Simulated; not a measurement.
# The (311) face of fcc Al (9-atom slab): surface electronic structure, part 2 of 3

Wanted: the bands by layer, the work function or ionisation potential, and valence spectra of the (311) face of fcc Al (9-atom slab).

DFT, PBEsol, plane-wave PAW, default files, scalar-relativistic.

So far, work function, upper face (eV): step 3 (relaxation) 4.36.

### Step 4. Bands by layer

This is the main run. States are solved along the surface zone's path and weighed by where they lie along the normal, since photoemission sees the top layers.

input.yaml

```yaml
crystal:
  lattice:
    - [2.8635066922, 0.0, 0.0]
    - [-4.2952600382, 4.7485886413, 0.0]
    - [0.0, 0.0, 25.7680268489]
  atoms:
    - { symbol: Al, position: [0.6404081908, 0.7602721271, 0.6869690683] }
    - { symbol: Al, position: [0.4559717589, 0.3039811725, 0.6442808199] }
    - { symbol: Al, position: [0.2730515398, 0.8487010264, 0.5932484914] }
    - { symbol: Al, position: [0.0909090909, 0.3939393938, 0.547384434] }
    - { symbol: Al, position: [0.9090909091, 0.9393939393, 0.5] }
    - { symbol: Al, position: [0.7272727274, 0.4848484848, 0.452615566] }
    - { symbol: Al, position: [0.5451302785, 0.0300868522, 0.4067515086] }
    - { symbol: Al, position: [0.3622100593, 0.5748067061, 0.3557191801] }
    - { symbol: Al, position: [0.1777736274, 0.1185157516, 0.3130309317] }
kpoints:
  mp_grid: { grid: [18, 18, 1] }
scf:
  occupations: { method: fermi_dirac, width: 0.05 }
  n_extra_bands: 9
hamiltonian:
  xc: pbesol
  pseudopotentials: { kind: paw }
output:
  forces: true
  write_potential: true
  volumetric_format: []
  efg: { contact_densities: true }
  dos:
    projected: true
    de: 0.05
    e_range: [-30, 12]
    method: { smearing: { sigma: 0.15, scheme: gaussian } }
  eigenstates:
    kpoints:
      - [0.5, 0.0, 0.0]
      - [0.46428571, 0.0, 0.0]
      - [0.42857143, 0.0, 0.0]
      - [0.39285714, 0.0, 0.0]
      - [0.35714286, 0.0, 0.0]
      - [0.32142857, 0.0, 0.0]
      # [... 38 more points ...]
      - [0.4, -0.4, 0.0]
      - [0.45, -0.45, 0.0]
    e_range: [-8.0, 4.0]
    unfold:
      supercell_matrix: [[1, 0, 0], [0, 1, 0], [0, 0, 1]]
      layers:
        axis: 3
        edges: [0.155231, 0.428923, 0.440769, 0.559231, 0.571077, 0.844769]
```

On the command line:

```sh
$ dft run input.yaml --threads 2 --pin off --max-ram 4096MiB --backend cpu --events-out ev --progress --plain --runs-dir out
```

Numbers of over 12 decimals in the logs are rounded to 6 here.

The program printed:

```text
[...]
Crystal: 9 atoms, lattice volume = 350.384 Å³
Basis set: ecut = 420 eV, 6861 PW (Γ), exchange–correlation on 40×90×360 points (8 copies of the dense FFT grid, shifted against one another)
Bands: 23, of which v1, the nominal top of the filled ones, is band 14 counted from 1 (13 counted from 0)
Symmetry: 4 space group operations
[...]
k-points: 91 of 324
[...]
SCF iter   1: F=—  HF=-4718.996200 eV  |F-HF|=—  |Δ(HF+E_count)|=         —  Δρ=1.05e-3  dr2=8.01e-3  ethr=1.77e-3  ⟨swp⟩=9.9  Hψ=14730  notcnv=0  defer=30
[...]
SCF iter   6: F=-4718.996768 eV  HF=-4718.996768 eV  |F-HF|=5.39e-9  |Δ(HF+E_count)|=   3.32e-7  Δρ=1.65e-6  dr2=6.96e-8  ethr=3.70e-10  ⟨swp⟩=20.8  Hψ=19226  notcnv=0
SCF 1 converged in 6 iterations: F = -4718.996768 eV  dr2 = 6.96e-8
[...]
SCF converged after 6 iterations
Free energy (F): -4718.996768 eV
[...]
Internal energy: -4718.964578 eV  (E = F + TS)
E sigma→0 (E₀):  -4718.980673 eV
Entropy (-TS):   -0.032190 eV (-3.577 meV/atom)
Fermi energy:    0.863075 eV
[...]
--- Forces (eV/Å), atoms counted from 1 ---
  atom   1  Al    -0.00000000    -0.01525566    -0.03956192
  atom   2  Al     0.00000000     0.02020560    -0.00367278
  atom   3  Al    -0.00000000    -0.00343274    -0.01286786
  atom   4  Al    -0.00000000    -0.01058199     0.04844554
  atom   5  Al     0.00000000     0.00000000     0.00000000
  atom   6  Al     0.00000000     0.01058199    -0.04844554
  atom   7  Al     0.00000000     0.00343274     0.01286786
  atom   8  Al    -0.00000000    -0.02020560     0.00367278
  atom   9  Al     0.00000000     0.01525566     0.03956192
  max |Σ_I F_I| component: 0.00e0 eV/Å
[...]
atom   1  Al V_zz =    +0.963341   η = 0.1252   by run symmetry: allowed
            electrostatic potential = -1221.387321 V   contact ρ = 10048.894608 e/Å³
  atom   2  Al V_zz =    +0.845629   η = 0.2603   by run symmetry: allowed
            electrostatic potential = -1221.287462 V   contact ρ = 10046.339916 e/Å³
  atom   3  Al V_zz =    -0.582544   η = 0.2705   by run symmetry: allowed
            electrostatic potential = -1221.475358 V   contact ρ = 10045.739756 e/Å³
  atom   4  Al V_zz =    +0.036317   η = 0.9716   by run symmetry: allowed
            electrostatic potential = -1221.382504 V   contact ρ = 10045.391232 e/Å³
  atom   5  Al V_zz =    +0.300488   η = 0.6176   by run symmetry: allowed
            electrostatic potential = -1221.411665 V   contact ρ = 10045.436012 e/Å³
  atom   6  Al V_zz =    +0.036317   η = 0.9716   by run symmetry: allowed
            electrostatic potential = -1221.382504 V   contact ρ = 10045.391232 e/Å³
  atom   7  Al V_zz =    -0.582544   η = 0.2705   by run symmetry: allowed
            electrostatic potential = -1221.475358 V   contact ρ = 10045.739756 e/Å³
  atom   8  Al V_zz =    +0.845629   η = 0.2603   by run symmetry: allowed
            electrostatic potential = -1221.287462 V   contact ρ = 10046.339916 e/Å³
  atom   9  Al V_zz =    +0.963341   η = 0.1252   by run symmetry: allowed
            electrostatic potential = -1221.387321 V   contact ρ = 10048.894608 e/Å³
--- Band table (eV; the first three rows and the last of 91) ---
  k-point 0: bands = [... 10 lower, -1.4875, -1.1260, -0.0346, 0.1309, 0.4858, 1.8897, 2.4156, 3.1279, ... 5 higher]
  k-point 1: bands = [... 10 lower, -1.7288, -0.6902, -0.3370, 0.0285, 0.9609, 1.6170, 2.5110, 3.3506, ... 5 higher]
  k-point 2: bands = [... 10 lower, -1.2654, -0.9110, 0.0168, 0.0600, 1.1808, 1.5876, 2.6451, 3.3887, ... 5 higher]
  k-point 90: bands = [... 10 lower, -0.4469, -0.2732, 0.2257, 0.6796, 1.1973, 1.4096, 1.6078, 2.0663, ... 5 higher]
```

Wall time 36 s (2 threads of Arm Neoverse V2, shared host); peak memory 0.9 GiB; 71 s of CPU time.

This step gave:

```yaml
free_energy: -4718.9968 eV
energy_at_zero_smearing: -4718.9807 eV
smearing_term_ts: 0.03219 eV
fermi_energy: 0.8631 eV
share_of_occupied_states_in_no_projected_shell: 0.015 of the occupied states in the window
dos_at_the_fermi_level: 3.874 states/eV/cell
work_function_upper_face: 4.356 eV
work_function_lower_face: 4.356 eV
```

A(k,E), total over k along the path and E. Zero: Fermi level.

Ten even steps from '0' (0.06 eV⁻¹) to '9' (4.59 eV⁻¹), each cell a mean:
```
534167531344156365656531237554
453113313244455865245523214554
654334213144576564235122346866
253334141312026675320322134744
353446321330037563320131214672
632232412241366944443632235366
754353466443466674520246643846
244421323430136645122433344554
532532132213356644202132326334
623412543311356743113233243376
543222444642266951351364443536
655112035321585433011224662367
236430036413335132202017312333
662213222101323011100021544275
342112535321042232133425232321
284132144342120132340234653224
523530221311641015213132000214
433114220113332101111120002023
324334400131121212333410011113
023432320143022023332430120121
013453013232402100422213200110
000312000003002220245000002120
```
Columns: k along the path (Å⁻¹) from 0 to 5.27 (not evenly spaced); rows upwards: E (eV) from -7.7 to 2.13.

A(k,E), top over k along the path and E. Zero: Fermi level.

Ten even steps from '0' (0.02 eV⁻¹) to '9' (1.58 eV⁻¹), each cell a mean:
```
534157531443247365567541247654
563113324244555964244523313555
654334213144586573234123446866
264434141411025675320422134744
353445421330036563410131214662
732232512241465944333532245366
754353566433465675520356643845
145531323530136645122433344544
532642032213466643202132325244
723412443211367732223233252376
543122444643256751451354543536
555112035221463333112224652375
245430036313334132202117312332
562213222101323011100021544355
342112533421051222123434133222
365122144442120132330244542224
523530221310631015213132000204
333114310113232101111220002022
225344200131111211333410011112
012531320133012033432320120120
002332013222402200323113200210
000212000003001220254000002120
```
Columns: k along the path (Å⁻¹) from 0 to 5.27 (not evenly spaced); rows upwards: E (eV) from -7.7 to 2.13.

A(k,E), middle over k along the path and E. Zero: Fermi level.

Ten even steps from '_' (0.02 eV⁻¹) to '@' (1.58 eV⁻¹), each cell a mean:
```
--::::__====--::__::::==..==--::==--==--==--::__..::++==--::
::--::....::::..::..::::::----++++==::--==--..::....------::
----==::::--::__..__--::--++==--==--::..**........::==++++==
..--::::::--__::__::..::__..++++====..::..::....__::::**--::
::--::::--**::....::..____::++==**::::::__........__::++++..
==--......--::..::..::__::==++##==::----::++::......==::====
++--::::==..::----..==..--++++==**::++..__..::------::**--++
..::::::::__--....::::____::==++----......--::::::::--++==--
----..--::....::..::....::--==++--==..__........::..++----::
==::::::....==::::--..__::--++++==--____....::::..::::::**==
==--..::....--==::--::..::++++@@++__..::__::++--------==::==
##==--..__..__----::..__++@@**==::::____......--==**::::--%%
::::++--::____--====......::++::::....__..__..++--......----
**--::....::....::______::..::____....______::..==......%%==
::----......--..**::..____--::::--....::::--..**::....==::..
..%%--__::::__::==::::::__::__..::..----__::::::****++::::--
--::::==::____::..--..__--==..__..==..__--..::::______..__::
++::--....::..::__....----::..____....__..__::______..__..==
++..::....::==..__::::..::..__::..--..--::::..______....__--
..--==::::----..__..--::__--____::----::..--::__....____....
__..++++**--__..::..--..--..::______==....--..::..____......
______==..::__________::____--______..::++__________..__--__
```
Columns: k along the path (Å⁻¹) from 0 to 5.27 (not evenly spaced); rows upwards: E (eV) from -7.7 to 2.13.

Peaks of A(k,E) at the labelled points: for each region the eleven nearest the zero at most, each over 6 % of that point's highest, and the highest may be left out; weight and spread sum the levels within three half widths or 0.3 eV, so near peaks share levels. Peaks of the spectral function, the first 40 of 132 rows:

```csv
point,weight on,E (eV),A (1/eV),weight near the peak,rms spread of levels (eV)
"(½,0)",total,-2.94,4.938,2,0.063
"(½,0)",total,-2.88,4.98,2,0.063
"(½,0)",total,-2.3,7.949,3,0.055
"(½,0)",total,-1.62,3.568,1,0
"(½,0)",total,-0.58,5.234,3,0.169
"(½,0)",total,-0.26,6.627,2,0.024
"(½,0)",total,1.12,6.432,2,0.02
"(½,0)",total,1.56,4.043,2,0.123
"(½,0)",total,1.8,3.879,2,0.123
"(½,0)",top,-3.92,2.198,0.698,0.019
"(½,0)",top,-2.86,1.271,0.441,0.059
"(½,0)",top,-2.3,2.772,1.072,0.057
"(½,0)",top,-1.62,1.378,0.392,0
"(½,0)",top,-0.58,1.8,1.02,0.168
"(½,0)",top,-0.26,2.511,0.766,0.024
"(½,0)",top,1.12,2.2,0.68,0.02
"(½,0)",top,1.56,1.545,0.777,0.123
"(½,0)",top,1.8,1.504,0.777,0.123
"(½,0)",middle,-3.92,1.878,0.594,0.019
"(½,0)",middle,-2.96,2.48,0.952,0.06
"(½,0)",middle,-2.3,1.78,0.628,0.051
"(½,0)",middle,-1.62,0.561,0.145,0
"(½,0)",middle,-0.68,1.717,0.661,0.062
"(½,0)",middle,-0.26,1.371,0.397,0.024
"(½,0)",middle,1.12,1.525,0.476,0.02
"(½,0)",middle,1.56,0.84,0.399,0.123
"(½,0)",middle,1.8,0.764,0.399,0.123
Γ,total,-3.5,5.798,2,0.04
Γ,total,-3.04,3.623,1,0
Γ,total,-2.34,3.566,1,0
Γ,total,-2,3.528,1,0
Γ,total,-0.88,4.294,2,0.083
Γ,total,-0.74,4.381,2,0.083
Γ,total,-0.38,3.605,1,0
Γ,total,1.02,3.362,1,0
Γ,total,1.56,3.389,1,0
Γ,top,-3.5,2.296,0.8,0.039
Γ,top,-3.04,1.28,0.351,0
Γ,top,-2.34,1.228,0.342,0
Γ,top,-2,1.307,0.373,0
```

The DOS has structure finer than the step of the table below, so its rows give means over 0.5 eV, whole bins alone (the curve runs from -12.6 to 1.93 eV). Peaks (eV: height): total -0.57: 4.43, 0.53: 4.36, 1.12: 4.39, 1.82: 5.26; Al 3p -0.17: 3.06, 0.53: 2.96, 1.82: 3.53; Al 3s -4.47: 1.21, -2.67: 1.07, -1.57: 1.04, -0.57: 1.30, 0.53: 1.18, 1.12: 1.20, 1.62: 1.31.

Table of DOS by E, zero at the Fermi level; means over each step; values in states/eV/cell:

```csv
E (eV),total,Al 3p,Al 3s
-11.5,0,0,0
-11.0,0.0629,0.0122,0.0506
-10.5,0.527,0.170,0.356
-10.0,0.787,0.373,0.413
-9.5,1.17,0.629,0.540
-9.0,1.19,0.708,0.480
-8.5,1.63,0.990,0.640
-8.0,1.85,1.16,0.680
-7.5,1.63,1.05,0.569
-7.0,2.14,1.37,0.756
-6.5,2.49,1.59,0.885
-6.0,2.23,1.46,0.763
-5.5,2.39,1.55,0.824
-5.0,2.71,1.72,0.961
-4.5,3.04,1.90,1.11
-4.0,2.83,1.86,0.942
-3.5,2.98,2.02,0.916
-3.0,3.40,2.33,1.02
-2.5,3.67,2.55,1.05
-2.0,3.54,2.51,0.960
-1.5,3.63,2.60,0.941
-1.0,3.65,2.52,1.02
-0.5,4.30,2.94,1.22
0.0,3.86,2.69,0.997
0.5,4.02,2.75,1.06
1.0,4.04,2.67,1.10
1.5,4.54,3.00,1.20
```

This run's widths, added to any smearing of the DOS itself: Gaussian 0.35 eV, Lorentzian 0.1 eV plus 0.05 an eV of depth. Table of intensity by binding energy, zero at the Fermi level; values in % of the maximum within 13 eV:

```csv
binding energy (eV),21.2 eV,150 eV,1486.7 eV,2984.3 eV,5950 eV
-1.0,2.25,2.20,2.28,2.29,2.29
-0.5,4.70,4.66,4.71,4.71,4.71
0.0,51.0,51.4,50.3,49.9,49.7
0.5,99.7,99.7,99.7,99.7,99.7
1.0,88.0,88.0,87.6,87.5,87.3
1.5,84.9,85.8,82.9,82.1,81.6
2.0,84.7,84.4,83.7,83.2,82.9
2.5,87.9,86.4,88.0,88.0,87.9
3.0,82.6,79.6,84.3,84.7,84.9
3.5,74.8,71.1,77.5,78.2,78.6
4.0,73.4,68.1,77.7,79.1,79.8
4.5,78.0,71.3,83.9,85.8,86.9
5.0,70.7,64.4,76.0,77.7,78.6
5.5,62.7,57.1,67.2,68.7,69.4
6.0,59.2,53.8,63.4,64.8,65.5
6.5,60.7,54.9,65.4,66.9,67.7
7.0,53.6,48.2,58.1,59.5,60.2
7.5,45.8,40.9,49.9,51.2,51.9
8.0,45.5,40.1,50.1,51.6,52.5
8.5,41.0,35.5,46.0,47.7,48.6
9.0,33.9,28.6,38.9,40.5,41.4
9.5,30.3,24.7,35.9,37.8,38.9
10.0,23.5,18.3,28.9,30.8,31.8
10.5,16.0,12.0,20.6,22.2,23.1
11.0,7.58,5.67,9.73,10.5,10.9
11.5,-,2.63,4.13,4.39,4.54
12.0,-,1.65,2.44,2.58,2.65
12.5,-,1.19,1.70,1.79,1.84
```

Maxima picked by a test of local sharpness, so broad peaks and shoulders can be missing; peaks within 0.45 eV of a curve's cut are left out. Valence peaks, by row:

```csv
photon energy (eV),binding energy (eV),height (% of the maximum within 13 eV),main shell,its share (%)
21.2,6.4,61.09,Al 3s,67.13
21.2,4.45,78.29,Al 3s,67.3
21.2,2.35,88.11,Al 3s,59.79
21.2,1.5,85.01,Al 3s,56.76
21.2,0.55,100,Al 3s,58.75
150,6.4,55.27,Al 3s,50.38
150,4.4,71.59,Al 3p,50.16
150,2.3,87.04,Al 3p,58.65
150,1.5,85.94,Al 3p,61.93
150,0.55,100,Al 3p,60.72
1487,7.9,50.27,Al 3s,86.27
1487,6.4,65.72,Al 3s,85.56
1487,4.45,84.09,Al 3s,85.8
1487,2.45,88.11,Al 3s,81.69
1487,0.5,100,Al 3s,81.39
2984,7.95,51.74,Al 3s,92.78
2984,6.4,67.19,Al 3s,92.31
2984,4.45,86.05,Al 3s,92.46
2984,2.45,88.05,Al 3s,90.08
2984,0.5,100,Al 3s,89.95
5950,7.95,52.54,Al 3s,96.28
5950,6.4,67.98,Al 3s,96.02
5950,4.45,87.11,Al 3s,96.11
5950,2.5,87.99,Al 3s,94.83
5950,0.55,100,Al 3s,94.77
```

The planar mean, electrostatic potential oscillates, so the rows of the table below give means over windows of 1.15 Å about each position, cut where the curve ends. Its maxima inside the range that stand out by 2 % of the span (Å: eV): 9.3: -3.89, 10.5: -3.76, 11.7: -3.98, 12.9: -3.88, 14.0: -3.98, 15.3: -3.76, 16.5: -3.89. Its minima: 8.6: -5.87, 9.9: -4.74, 11.0: -5.51, 12.3: -5.33, 13.5: -5.33, 14.7: -5.51, 15.9: -4.74, 17.2: -5.87.

From the Fermi level. Table of planar mean, electrostatic potential by z; means over each step:

```csv
z (Å),"planar mean, electrostatic potential (eV)"
0.57,4.36
1.72,4.36
2.88,4.36
4.02,4.35
5.17,4.32
6.33,3.79
7.47,-0.629
8.62,-4.81
9.77,-4.25
10.92,-4.65
12.07,-4.59
13.22,-4.55
14.37,-4.67
15.52,-4.24
16.67,-4.66
17.82,-3.02
18.97,2.66
20.12,4.25
21.27,4.35
22.42,4.36
23.57,4.36
24.72,4.36
```

Shapes are the site's partial DOS without matrix elements, which overweights lines from ligand s bands. Table of intensity by emission energy less the core level's binding energy, zero at the Fermi level; read off at these points; values in % of the unpolarised maximum:

```csv
emission energy less the core level's binding energy (eV),Al K-beta,"Al K-beta, E along x","Al K-beta, E along y","Al K-beta, E along z","Al L2,3"
-12.0,2.53,2.61,2.57,2.41,2.22
-11.0,5.84,5.96,5.90,5.66,10.8
-10.0,16.4,16.8,16.7,15.6,32.4
-9.0,29.2,30.4,30.2,27.0,41.7
-8.0,41.4,43.0,42.2,38.8,52.3
-7.0,51.1,53.3,52.3,47.9,59.9
-6.0,58.5,63.2,60.2,52.1,65.0
-5.0,67.1,72.0,69.7,59.7,78.5
-4.0,74.7,83.5,77.3,63.3,79.3
-3.0,89.2,94.4,91.4,81.8,83.9
-2.0,96.9,99.2,95.5,96.0,81.4
-1.3,97.8,90.9,96.7,106,80.9
-1.0,98.5,86.6,95.4,113,86.9
-0.7,99.9,85.8,91.9,121,96.8
0.0,59.4,50.5,53.8,69.8,49.0
1.0,7.66,6.94,7.21,8.52,0.991
```

Window up to 1.9 eV. Shell moments, by row:

```csv
element,shell,occupied states an atom,centre of occupied part (eV),rms width of occupied part (eV),centre up to the window's top (eV),rms width up to the window's top (eV)
Al,3s,0.9808,-4.569,2.915,-3.425,3.461
Al,3p,1.973,-3.909,2.701,-2.699,3.187
```

Shapes are the site's partial DOS without matrix elements, which overweights lines from ligand s bands. Emission peaks, by row:

```csv
line,energy (eV),height (%)
Al K-beta,-0.7,100
"Al K-beta, E along x",-2.05,99.23
"Al K-beta, E along y",-2.1,95.63
"Al K-beta, E along y",-1.25,96.78
"Al K-beta, E along z",-6.45,54.01
"Al K-beta, E along z",-4.5,64.76
"Al K-beta, E along z",-0.65,121.9
"Al L2,3",-8,52.29
"Al L2,3",-6.4,67.52
"Al L2,3",-4.45,86.8
"Al L2,3",-2.5,86.71
"Al L2,3",-0.5,100
```

Table of broadened DOS, unweighted empty DOS by E, zero at the Fermi level:

```csv
E (eV),"broadened DOS, unweighted empty DOS (states/eV/cell)"
-0.925,3.0e-5
-0.825,2.2e-4
-0.725,0.00134
-0.625,0.00652
-0.525,0.0260
-0.425,0.0852
-0.325,0.231
-0.225,0.519
-0.125,0.985
-0.025,1.60
0.075,2.27
0.175,2.88
0.275,3.36
0.375,3.69
0.475,3.90
0.575,3.99
0.675,4.01
0.775,4.01
0.875,4.02
0.975,4.06
1.075,4.10
1.175,4.15
1.275,4.22
1.375,4.34
```

Recipe: projected DOS times atomic cross section and asymmetry factor (unpolarised light, 90° from the beam), occupied states only, Fermi edge at 20 K, a Lorentzian width of 0.1 eV growing by 0.05 eV per eV of binding energy, and a resolution of 0.35 eV. Each atom is damped by exp[−depth/(λ cos θ)], θ = 60° from the normal, λ from the universal curve. Curves are cut 10 eV under the photon energy, above any shell that the free atom's threshold puts out of reach, or at the lower edge of the window: 11.2 eV at 21.2 eV, 12.6 eV at 150 eV, 12.6 eV at 1486.7 eV, 12.6 eV at 2984.3 eV and 12.6 eV at 5950 eV. Matrix elements of the solid and inelastic losses aren't modelled, nor non-dipole terms, which matter above 3 keV.

Share of each shell in the spectrum's area (%), by photon energy:

```csv
shell,21.2 eV,150 eV,1486.7 eV,2984.3 eV,5950 eV
Al 3s,64.0,45.8,84.2,91.5,95.6
Al 3p,36.0,54.2,15.8,8.5,4.4
```

Cross sections used, in Mb an electron:

```csv
shell,21.2 eV,150 eV,1486.7 eV,2984.3 eV,5950 eV
Al 3s,0.15,0.028,3.5e-4,6.3e-5,1.0e-5
Al 3p,0.070,0.018,4.0e-5,3.8e-6,3.1e-7
```

[end of part 2 of 3]

[Logs are printed without paths, hosts, clocks, repeated set-up lines and the standing remarks that a program may print on its own settings, such as how far it seeks lower states.]

[Hosts, paths, dates, database ids (printed as entryN), source tags and the programs' standing remarks are cut or masked in the printed files.]

[Maps of the electrostatic potential energy from the program leave out the sawtooth potential of an applied field or a dipole correction, so their vacuum need not be flat; work functions include it.]
